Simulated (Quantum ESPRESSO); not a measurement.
**CaCd2P2 (P-3m1): cell and dielectric tensors by ph.x**

Aim: the relaxed cell of CaCd2P2 (P-3m1) and its electronic and static dielectric tensors, which screen a charged defect from its periodic copies.

Program: Quantum ESPRESSO 7.5. Level of theory: Quantum ESPRESSO plane-wave DFT, PBEsol, GBRV 1.5 PBEsol potentials. Results are calculated unless marked as measured.

## 1. Starting point

It takes space group P-3m1 (No. 164, trigonal). Conventional cell: a = 4.292 Å, b = 4.292 Å, c = 7.055 Å, α = 90.00°, β = 90.00°, γ = 120.00°. Nearest to Ca lie 6 P at 3.00 Å. Cd has 4 P at 2.62 to 2.81 Å nearest. Nearest to P lie 4 Cd at 2.62 to 2.81 Å and 3 Ca at 3.00 Å. Farther neighbours are not listed.

## 2. Relaxing cell and atoms

Linear response needs a structure at rest, so cell and atoms are relaxed first, and a last SCF run takes the basis of the final cell.

Input file pw.in:

```
&CONTROL
  calculation = 'vc-relax'
  prefix = 'pwscf'
  outdir = './tmp'
  pseudo_dir = './pseudo'
  tprnfor = .true.
  tstress = .true.
  disk_io = 'low'
  nstep = 70
  forc_conv_thr = 0.00019
  etot_conv_thr = 0.0001
/
&SYSTEM
  ibrav = 0
  A = 4.2923069
  nat = 5
  ntyp = 3
  ecutwfc = 40
  ecutrho = 324
  nbnd = 26
  occupations = 'fixed'
/
&ELECTRONS
  conv_thr = 5d-09
  electron_maxstep = 100
  mixing_beta = 0.5
/
&IONS
  ion_dynamics = 'bfgs'
/
&CELL
  press_conv_thr = 0.3
/
ATOMIC_SPECIES
Ca    40.0780 ca_pbesol_v1.uspp.F.UPF
Cd   112.4140 cd_pbesol_v1.uspp.F.UPF
P     30.9738 p_pbesol_v1.5.uspp.F.UPF
CELL_PARAMETERS alat
   1.0000000000    0.0000000000    0.0000000000
  -0.4999999884    0.8660254000    0.0000000000
   0.0000000000    0.0000000000    1.6437428088
ATOMIC_POSITIONS alat
Ca     0.0000000000    0.0000000000    0.0000000000
Cd     0.0000000028    0.5773502696    1.0488821323
Cd     0.5000000089    0.2886751304    0.5948606765
P      0.5000000089    0.2886751304    1.2483768850
P      0.0000000028    0.5773502696    0.3953659238
K_POINTS automatic
7 7 4 0 0 0
```

The run is started by

```console
OMP_NUM_THREADS=1 mpirun -n 4 pw.x -nk 4 -in pw.in > pw.out
```

The log of the run:

```text
[shortened: banners, details of potentials and solvers, and blank lines are left out]
     Message from routine setup:
     using ibrav=0 with symmetry is DISCOURAGED, use correct ibrav instead
     K-points division:     npool     =       4
     G-vector sticks info
     bravais-lattice index     =            0
     lattice parameter (alat)  =       8.1113  a.u.
     unit-cell volume          =     759.6847 (a.u.)^3
     number of atoms/cell      =            5
     number of atomic types    =            3
     number of electrons       =        44.00
     number of Kohn-Sham states=           26
     kinetic-energy cutoff     =      40.0000  Ry
     charge density cutoff     =     324.0000  Ry
     scf convergence threshold =      5.0E-09
     mixing beta               =       0.5000
     number of iterations used =            8  plain     mixing
     energy convergence thresh.=      1.0E-04
     force convergence thresh. =      1.9E-04
     press convergence thresh. =      3.0E-01
     Exchange-correlation= SLA  PW   PSX  PSC
                           (   1   4  10   8   0   0   0)
     nstep                     =           70
     crystal axes: (cart. coord. in units of alat)
               a(1) = (   1.000000   0.000000   0.000000 )
               a(2) = (  -0.500000   0.866025   0.000000 )
               a(3) = (   0.000000   0.000000   1.643743 )
     PseudoPot. # 1 for Ca read from file:
     ca_pbesol_v1.uspp.F.UPF
     Pseudo is Ultrasoft + core correction, Zval = 10.0
[...]
PseudoPot. # 2 for Cd read from file:
     cd_pbesol_v1.uspp.F.UPF
     Pseudo is Ultrasoft + core correction, Zval = 12.0
[...]
PseudoPot. # 3 for P  read from file:
     p_pbesol_v1.5.uspp.F.UPF
     Pseudo is Ultrasoft + core correction, Zval =  5.0
[...]
atomic species   valence    mass     pseudopotential
     Ca               10.00    40.07800     Ca( 1.00)
     Cd               12.00   112.41400     Cd( 1.00)
     P                 5.00    30.97380     P ( 1.00)
     12 Sym. Ops., with inversion, found
     site n.     atom                  positions (alat units)
         1        Ca     tau(   1) = (   0.0000000   0.0000000   0.0000000  )
         2        Cd     tau(   2) = (   0.0000000   0.5773503   1.0488821  )
[...]
number of k points=    28
                       cart. coord. in units 2pi/alat
        k(    1) = (   0.0000000   0.0000000   0.0000000), wk =   0.0102041
        k(    2) = (   0.0000000   0.0000000   0.1520919), wk =   0.0204082
[...]
Dense  grid:    74819 G-vectors     FFT dimensions: (  48,  48,  80)
     Smooth grid:    25961 G-vectors     FFT dimensions: (  36,  36,  54)
     Check: negative core charge=   -0.000001
     starting charge      42.9944, renormalised to      44.0000
     Self-consistent Calculation
     iteration #  1     ecut=    40.00 Ry     beta= 0.50
     total energy              =    -334.91002117 Ry
     estimated scf accuracy    <       0.27037131 Ry
     iteration #  2     ecut=    40.00 Ry     beta= 0.50
[...]
total energy              =    -334.98628667 Ry
     estimated scf accuracy    <          7.8E-09 Ry
     iteration # 10     ecut=    40.00 Ry     beta= 0.50
[...]
k = 0.0000 0.0000 0.0000 (  3261 PWs)   bands (ev):
   -32.3524 -13.4935 -13.4202 -13.4202  -2.7312  -2.1269  -0.5330  -0.5330
    -0.5000  -0.5000  -0.1529  -0.1529   0.0169   0.1894   0.1894   0.2412
[...]
k = 0.0000 0.0000 0.1521 (  3255 PWs)   bands (ev):
   -32.3524 -13.4937 -13.4202 -13.4202  -2.6321  -2.1974  -0.5367  -0.5367
    -0.4979  -0.4979  -0.1486  -0.1486  -0.0307   0.0925   0.1861   0.1861
[...]
[... the bands of further k-points are left out ...]
     highest occupied, lowest unoccupied level (ev):     8.3458    9.0754
!    total energy              =    -334.98628669 Ry
     estimated scf accuracy    <          3.4E-09 Ry
[...]
convergence has been achieved in  10 iterations
     Forces acting on atoms (cartesian axes, Ry/au):
     atom    1 type  1   force =    -0.00000000    0.00000000    0.00000000
     atom    2 type  2   force =     0.00000000    0.00000000   -0.00010280
[...]
Total force =     0.000847     Total SCF correction =     0.000240
[...]
total   stress  (Ry/bohr**3)                   (kbar)     P=      -23.33
  -0.00015478   0.00000000   0.00000000          -22.77        0.00        0.00
   0.00000000  -0.00015478   0.00000000            0.00      -22.77        0.00
[...]
number of scf cycles    =   1
     number of bfgs steps    =   0
     enthalpy           new  =    -334.9862866947 Ry
     new trust radius        =       0.0229222206 bohr
[...]
new unit-cell volume =    750.68253 a.u.^3 (   111.23967 Ang^3 )
[...]
CELL_PARAMETERS (alat=  8.11128448)
   0.996130620   0.000000000  -0.000000000
  -0.498065298   0.862674418   0.000000000
[...]
ATOMIC_POSITIONS (alat)
Ca              -0.0000000000        0.0000000000        0.0000000000
Cd               0.0000000028        0.5751162819        1.0445080034
[...]
Self-consistent Calculation
[... 54 further cycles ...]
     iteration #  4     ecut=    40.00 Ry     beta= 0.50
     total energy              =    -334.98817036 Ry
     estimated scf accuracy    <       0.00121221 Ry
     iteration #  5     ecut=    40.00 Ry     beta= 0.50
[...]
total energy              =    -334.98834236 Ry
     estimated scf accuracy    <          8.3E-10 Ry
     iteration # 13     ecut=    40.00 Ry     beta= 0.50
     End of self-consistent calculation
          k = 0.0000 0.0000 0.0000 (  3039 PWs)   bands (ev):
   -31.7058 -12.8719 -12.7859 -12.7859  -2.4483  -1.7841  -0.1639  -0.1639
    -0.1305  -0.1305   0.2521   0.2521   0.4325   0.6211   0.6211   0.6758
[...]
k =-0.0000-0.0000 0.1549 (  3086 PWs)   bands (ev):
   -31.7058 -12.8720 -12.7859 -12.7859  -2.3391  -1.8605  -0.1687  -0.1687
    -0.1280  -0.1280   0.2574   0.2574   0.3652   0.5117   0.6167   0.6167
[...]
[... the bands of further k-points are left out ...]
     highest occupied, lowest unoccupied level (ev):     8.8521    9.7066
!    total energy              =    -334.98834236 Ry
     estimated scf accuracy    <          3.4E-11 Ry
     The total energy is the sum of the following terms:
     one-electron contribution =     -83.58831691 Ry
     hartree contribution      =      72.16291009 Ry
     xc contribution           =    -101.72920440 Ry
     ewald contribution        =    -221.83373114 Ry
     convergence has been achieved in  13 iterations
     Forces acting on atoms (cartesian axes, Ry/au):
     atom    1 type  1   force =     0.00000000    0.00000000    0.00000000
     atom    2 type  2   force =    -0.00000000   -0.00000000    0.00013042
[...]
Total force =     0.000239     Total SCF correction =     0.000026
     SCF correction compared to forces is large: reduce conv_thr to get better values
          total   stress  (Ry/bohr**3)                   (kbar)     P=       -0.77
  -0.00000384   0.00000000   0.00000000           -0.56        0.00        0.00
   0.00000000  -0.00000384   0.00000000            0.00       -0.56        0.00
[...]
JOB DONE.
```

Wall time 3.2 min (4 MPI ranks of Arm Neoverse V1, shared host); peak memory 0.61 GiB.

The volume goes from 112.57 to 108.29 Å³, a change of -3.8 %.

## 3. Response to a field and to displacements

After an SCF run on the relaxed cell, ph.x solves the response to a uniform field (electronic tensor, Born charges) and to each displacement at the zone centre; dynmat.x imposes the sum rule and adds the polar modes' share, which gives the static tensor.

Input file pw.in:

```
&CONTROL
  calculation = 'scf'
  prefix = 'pwscf'
  outdir = './tmp'
  pseudo_dir = './pseudo'
  tprnfor = .true.
  disk_io = 'low'
/
&SYSTEM
  ibrav = 0
  A = 4.24835789
  nat = 5
  ntyp = 3
  ecutwfc = 40
  ecutrho = 324
  nbnd = 26
  occupations = 'fixed'
/
&ELECTRONS
  conv_thr = 5d-09
  electron_maxstep = 100
  mixing_beta = 0.5
/
ATOMIC_SPECIES
Ca    40.0780 ca_pbesol_v1.uspp.F.UPF
Cd   112.4140 cd_pbesol_v1.uspp.F.UPF
P     30.9738 p_pbesol_v1.5.uspp.F.UPF
CELL_PARAMETERS alat
   0.9999999994    0.0000000001    0.0000000000
  -0.4999999880    0.8660253993    0.0000000000
   0.0000000000    0.0000000000    1.6307740623
ATOMIC_POSITIONS alat
Ca     0.0000000000    0.0000000000    0.0000000000
Cd     0.0000000029    0.5773502692    1.0408121485
Cd     0.5000000086    0.2886751303    0.5899619139
P      0.5000000086    0.2886751303    1.2429478510
P      0.0000000029    0.5773502692    0.3878262113
K_POINTS automatic
6 6 4 0 0 0
```

Input file ph.in:

```
dielectric tensors
&INPUTPH
  prefix = 'pwscf'
  outdir = './tmp'
  tr2_ph = 1d-15
  epsil = .true.
  trans = .true.
  fildyn = 'dyn'
  alpha_mix(1) = 0.5
/
0.0 0.0 0.0
```

Input file dynmat.in:

```
&INPUT
  fildyn = 'dyn'
  asr = 'crystal'
  lperm = .true.
/
```

The run is started by

```console
OMP_NUM_THREADS=1 mpirun -n 4 pw.x -nk 4 -in pw.in > pw.out
OMP_NUM_THREADS=1 mpirun -n 4 ph.x -nk 4 -in ph.in > ph.out
OMP_NUM_THREADS=1 dynmat.x -in dynmat.in > dynmat.out
```

The log of the run:

```text
[shortened: banners, details of potentials and solvers, and blank lines are left out]
[banner, memory and clock lines left out]
     ./tmp/pwscf.save/
     IMPORTANT: XC functional enforced from input :
     Exchange-correlation= PBESOL
                           (   1   4  10   8   0   0   0)
     Any further DFT definition will be discarded
     Please, verify this is what you really want
     G-vector sticks info
     Check: negative core charge=   -0.000001
     Number and degeneracy of irreps per q-point
       N         xq(1)         xq(2)         xq(3)   N irreps
       1   0.000000000   0.000000000   0.000000000      10
        1   1   2   2   1   1   1   2   2   2
     Calculation of q =    0.0000000   0.0000000   0.0000000
     dielectric tensors
     bravais-lattice index     =            0
     lattice parameter (alat)  =       8.0282  a.u.
     unit-cell volume          =     730.7761 (a.u.)^3
     number of atoms/cell      =            5
     number of atomic types    =            3
     kinetic-energy cut-off    =      40.0000  Ry
     charge density cut-off    =     324.0000  Ry
     convergence threshold     =      1.0E-15
     beta                      =       0.5000
     number of iterations used =            4
     Exchange-correlation= PBESOL
                           (   1   4  10   8   0   0   0)
     crystal axes: (cart. coord. in units of alat)
               a(1) = (  1.0000  0.0000  0.0000 )
               a(2) = ( -0.5000  0.8660  0.0000 )
               a(3) = (  0.0000  0.0000  1.6308 )
     Atoms inside the unit cell:
     site n.  atom      mass           positions (alat units)
        1  Ca     40.0780   tau(    1) = (    0.00000    0.00000    0.00000  )
        2  Cd    112.4140   tau(    2) = (    0.00000    0.57735    1.04081  )
        3  Cd    112.4140   tau(    3) = (    0.50000    0.28868    0.58996  )
        4  P      30.9738   tau(    4) = (    0.50000    0.28868    1.24295  )
        5  P      30.9738   tau(    5) = (    0.00000    0.57735    0.38783  )
     Computing dynamical matrix for
                    q = (   0.0000000   0.0000000   0.0000000 )
     13 Sym.Ops. (with q -> -q+G )
     G cutoff =  528.9629  (  71835 G-vectors)     FFT grid: ( 45, 45, 75)
     G cutoff =  261.2162  (  24875 G-vectors)  smooth grid: ( 36, 36, 54)
     number of k points=    24
                       cart. coord. in units 2pi/alat
        k(    1) = (   0.0000000   0.0000000   0.0000000), wk =   0.0138889
[... left out ...]
     PseudoPot. # 1 for Ca read from file:
     ca_pbesol_v1.uspp.F.UPF
     Pseudo is Ultrasoft + core correction, Zval = 10.0
[...]
PseudoPot. # 2 for Cd read from file:
     cd_pbesol_v1.uspp.F.UPF
     Pseudo is Ultrasoft + core correction, Zval = 12.0
[...]
PseudoPot. # 3 for P  read from file:
     p_pbesol_v1.5.uspp.F.UPF
     Pseudo is Ultrasoft + core correction, Zval =  5.0
[...]
Mode symmetry, D_3d (-3m)  point group:
     Electric field:
     Dielectric constant
     Born effective charges as d Force / d E
     Atomic displacements:
     There are   10 irreducible representations
     Representation     1      1 modes -  To be done
[... left out ...]
      Ez  (       -0.00000        0.00000       -3.35208 )
           atom    5  P     Mean Z*:       -3.53311
      Ex  (       -3.62363        0.00000        0.00000 )
      Ey  (        0.00000       -3.62363       -0.00000 )
      Ez  (       -0.00000        0.00000       -3.35208 )
          Effective charges Sum: Mean:       -0.32157
             -0.48152        0.00000       -0.00000
[... left out ...]
          Effective charges (d Force / dE) in cartesian axis with asr applied:
           atom    1  Ca    Mean Z*:        2.79962
      E*x (        2.63656       -0.00000        0.00000 )
      E*y (       -0.00000        2.63656       -0.00000 )
      E*z (        0.00000       -0.00000        3.12573 )
           atom    2  Cd    Mean Z*:        2.06899
      E*x (        2.20904        0.00000       -0.00000 )
      E*y (        0.00000        2.20904        0.00000 )
      E*z (        0.00000       -0.00000        1.78889 )
           atom    3  Cd    Mean Z*:        2.06899
      E*x (        2.20904        0.00000       -0.00000 )
      E*y (        0.00000        2.20904        0.00000 )
      E*z (        0.00000       -0.00000        1.78889 )
           atom    4  P     Mean Z*:       -3.46880
      E*x (       -3.52732       -0.00000       -0.00000 )
      E*y (       -0.00000       -3.52732        0.00000 )
      E*z (       -0.00000        0.00000       -3.35175 )
           atom    5  P     Mean Z*:       -3.46880
      E*x (       -3.52732       -0.00000        0.00000 )
      E*y (       -0.00000       -3.52732       -0.00000 )
      E*z (       -0.00000        0.00000       -3.35175 )
     Representation #   1 mode #   1
     Self-consistent Calculation
[... left out ...]
     Self-consistent Calculation
[... left out ...]
     Self-consistent Calculation
[... left out ...]
          Dielectric constant in cartesian axis
          (      15.985987925      -0.000000204      -0.000000000 )
          (      -0.000000204      15.985988060       0.000000000 )
          (      -0.000000000       0.000000000      12.612539504 )
[... left out ...]
     freq (    1) =      -0.258590 [THz] =      -8.625624 [cm-1]
     freq (    2) =      -0.164966 [THz] =      -5.502685 [cm-1]
     freq (    3) =      -0.164966 [THz] =      -5.502685 [cm-1]
     freq (    4) =       2.281147 [THz] =      76.090877 [cm-1]
     freq (    5) =       2.281147 [THz] =      76.090878 [cm-1]
     freq (    6) =       3.108152 [THz] =     103.676805 [cm-1]
     freq (    7) =       4.122485 [THz] =     137.511300 [cm-1]
     freq (    8) =       4.122485 [THz] =     137.511302 [cm-1]
     freq (    9) =       5.138840 [THz] =     171.413253 [cm-1]
     freq (   10) =       5.991976 [THz] =     199.870793 [cm-1]
     freq (   11) =       7.191477 [THz] =     239.881867 [cm-1]
     freq (   12) =       7.191478 [THz] =     239.881870 [cm-1]
     freq (   13) =       7.539506 [THz] =     251.490860 [cm-1]
     freq (   14) =       7.539506 [THz] =     251.490864 [cm-1]
     freq (   15) =       7.594444 [THz] =     253.323382 [cm-1]
[... left out ...]
     freq (   1-   1) =         -8.6  [cm-1]   --> A_2u L_2'       I
     freq (   2-   3) =         -5.5  [cm-1]   --> E_u  L_3'       I
     freq (   4-   5) =         76.1  [cm-1]   --> E_g  L_3        R
     freq (   6-   6) =        103.7  [cm-1]   --> A_1g L_1        R
     freq (   7-   8) =        137.5  [cm-1]   --> E_u  L_3'       I
     freq (   9-   9) =        171.4  [cm-1]   --> A_2u L_2'       I
     freq (  10-  10) =        199.9  [cm-1]   --> A_2u L_2'       I
     freq (  11-  12) =        239.9  [cm-1]   --> E_u  L_3'       I
     freq (  13-  14) =        251.5  [cm-1]   --> E_g  L_3        R
     freq (  15-  15) =        253.3  [cm-1]   --> A_1g L_1        R
```

The job ended after 18 min (4 MPI ranks; peak memory 0.58 GiB).

dynmat.x ends with

```
# mode   [cm-1]    [THz]      IR
    1     -0.00   -0.0000    0.0000
    2     -0.00   -0.0000    0.0000
    3      0.00    0.0000    0.0000
    4     76.09    2.2811    0.0000
    5     76.09    2.2811    0.0000
    6    103.68    3.1082    0.0000
    7    137.53    4.1232    0.3950
    8    137.53    4.1232    0.3950
    9    171.20    5.1326   16.5039
   10    199.88    5.9923    7.1697
   11    239.78    7.1885   24.1447
   12    239.78    7.1885   24.1447
   13    251.49    7.5395    0.0000
   14    251.49    7.5395    0.0000
   15    253.32    7.5944    0.0000

Electronic dielectric permittivity tensor (relative, adimensional)
        15.985988   -0.000000   -0.000000
        -0.000000   15.985988    0.000000
        -0.000000    0.000000   12.612540

 ... with zone-center polar mode contributions
        24.668178   -0.000000   -0.000000
        -0.000000   24.668179   -0.000000
        -0.000000   -0.000000   27.236808
```

Electronic dielectric tensor:

```
15.99  0.00  0.00
 0.00 15.99  0.00
 0.00  0.00 12.61
```

Static dielectric tensor:

```
24.67  0.00  0.00
 0.00 24.67  0.00
 0.00  0.00 27.24
```

Optical modes at the zone centre without the long-range field (cm⁻¹): 76, 76, 104, 138, 138, 171, 200, 240, 240, 251, 251, 253.

## 4. Outcome

```
electronic dielectric constant, mean              : 14.86
static dielectric constant, mean                  : 25.52
lowest optical mode                               : 76 cm⁻¹
highest optical mode without the long-range field : 253 cm⁻¹
```

What this shows: The electrons alone screen by 14.86 on average and the ions raise this to 25.52, so the ions give 42 % of the static constant. The static tensor is anisotropic, from 24.67 to 27.24. All optical modes are real, so the cell is stable against zone-centre distortions; other wavevectors weren't tested. A semilocal functional tends to give too large an electronic constant, the mesh wasn't converged for it, and all is harmonic and at 0 K.

[Logs are printed without paths, hosts, clocks, repeated set-up lines and the standing remarks that a program may print on its own settings, such as how far it seeks lower states.]

[Hosts, paths, dates, database ids (printed as entryN), source tags and the programs' standing remarks are cut or masked in the printed files.]
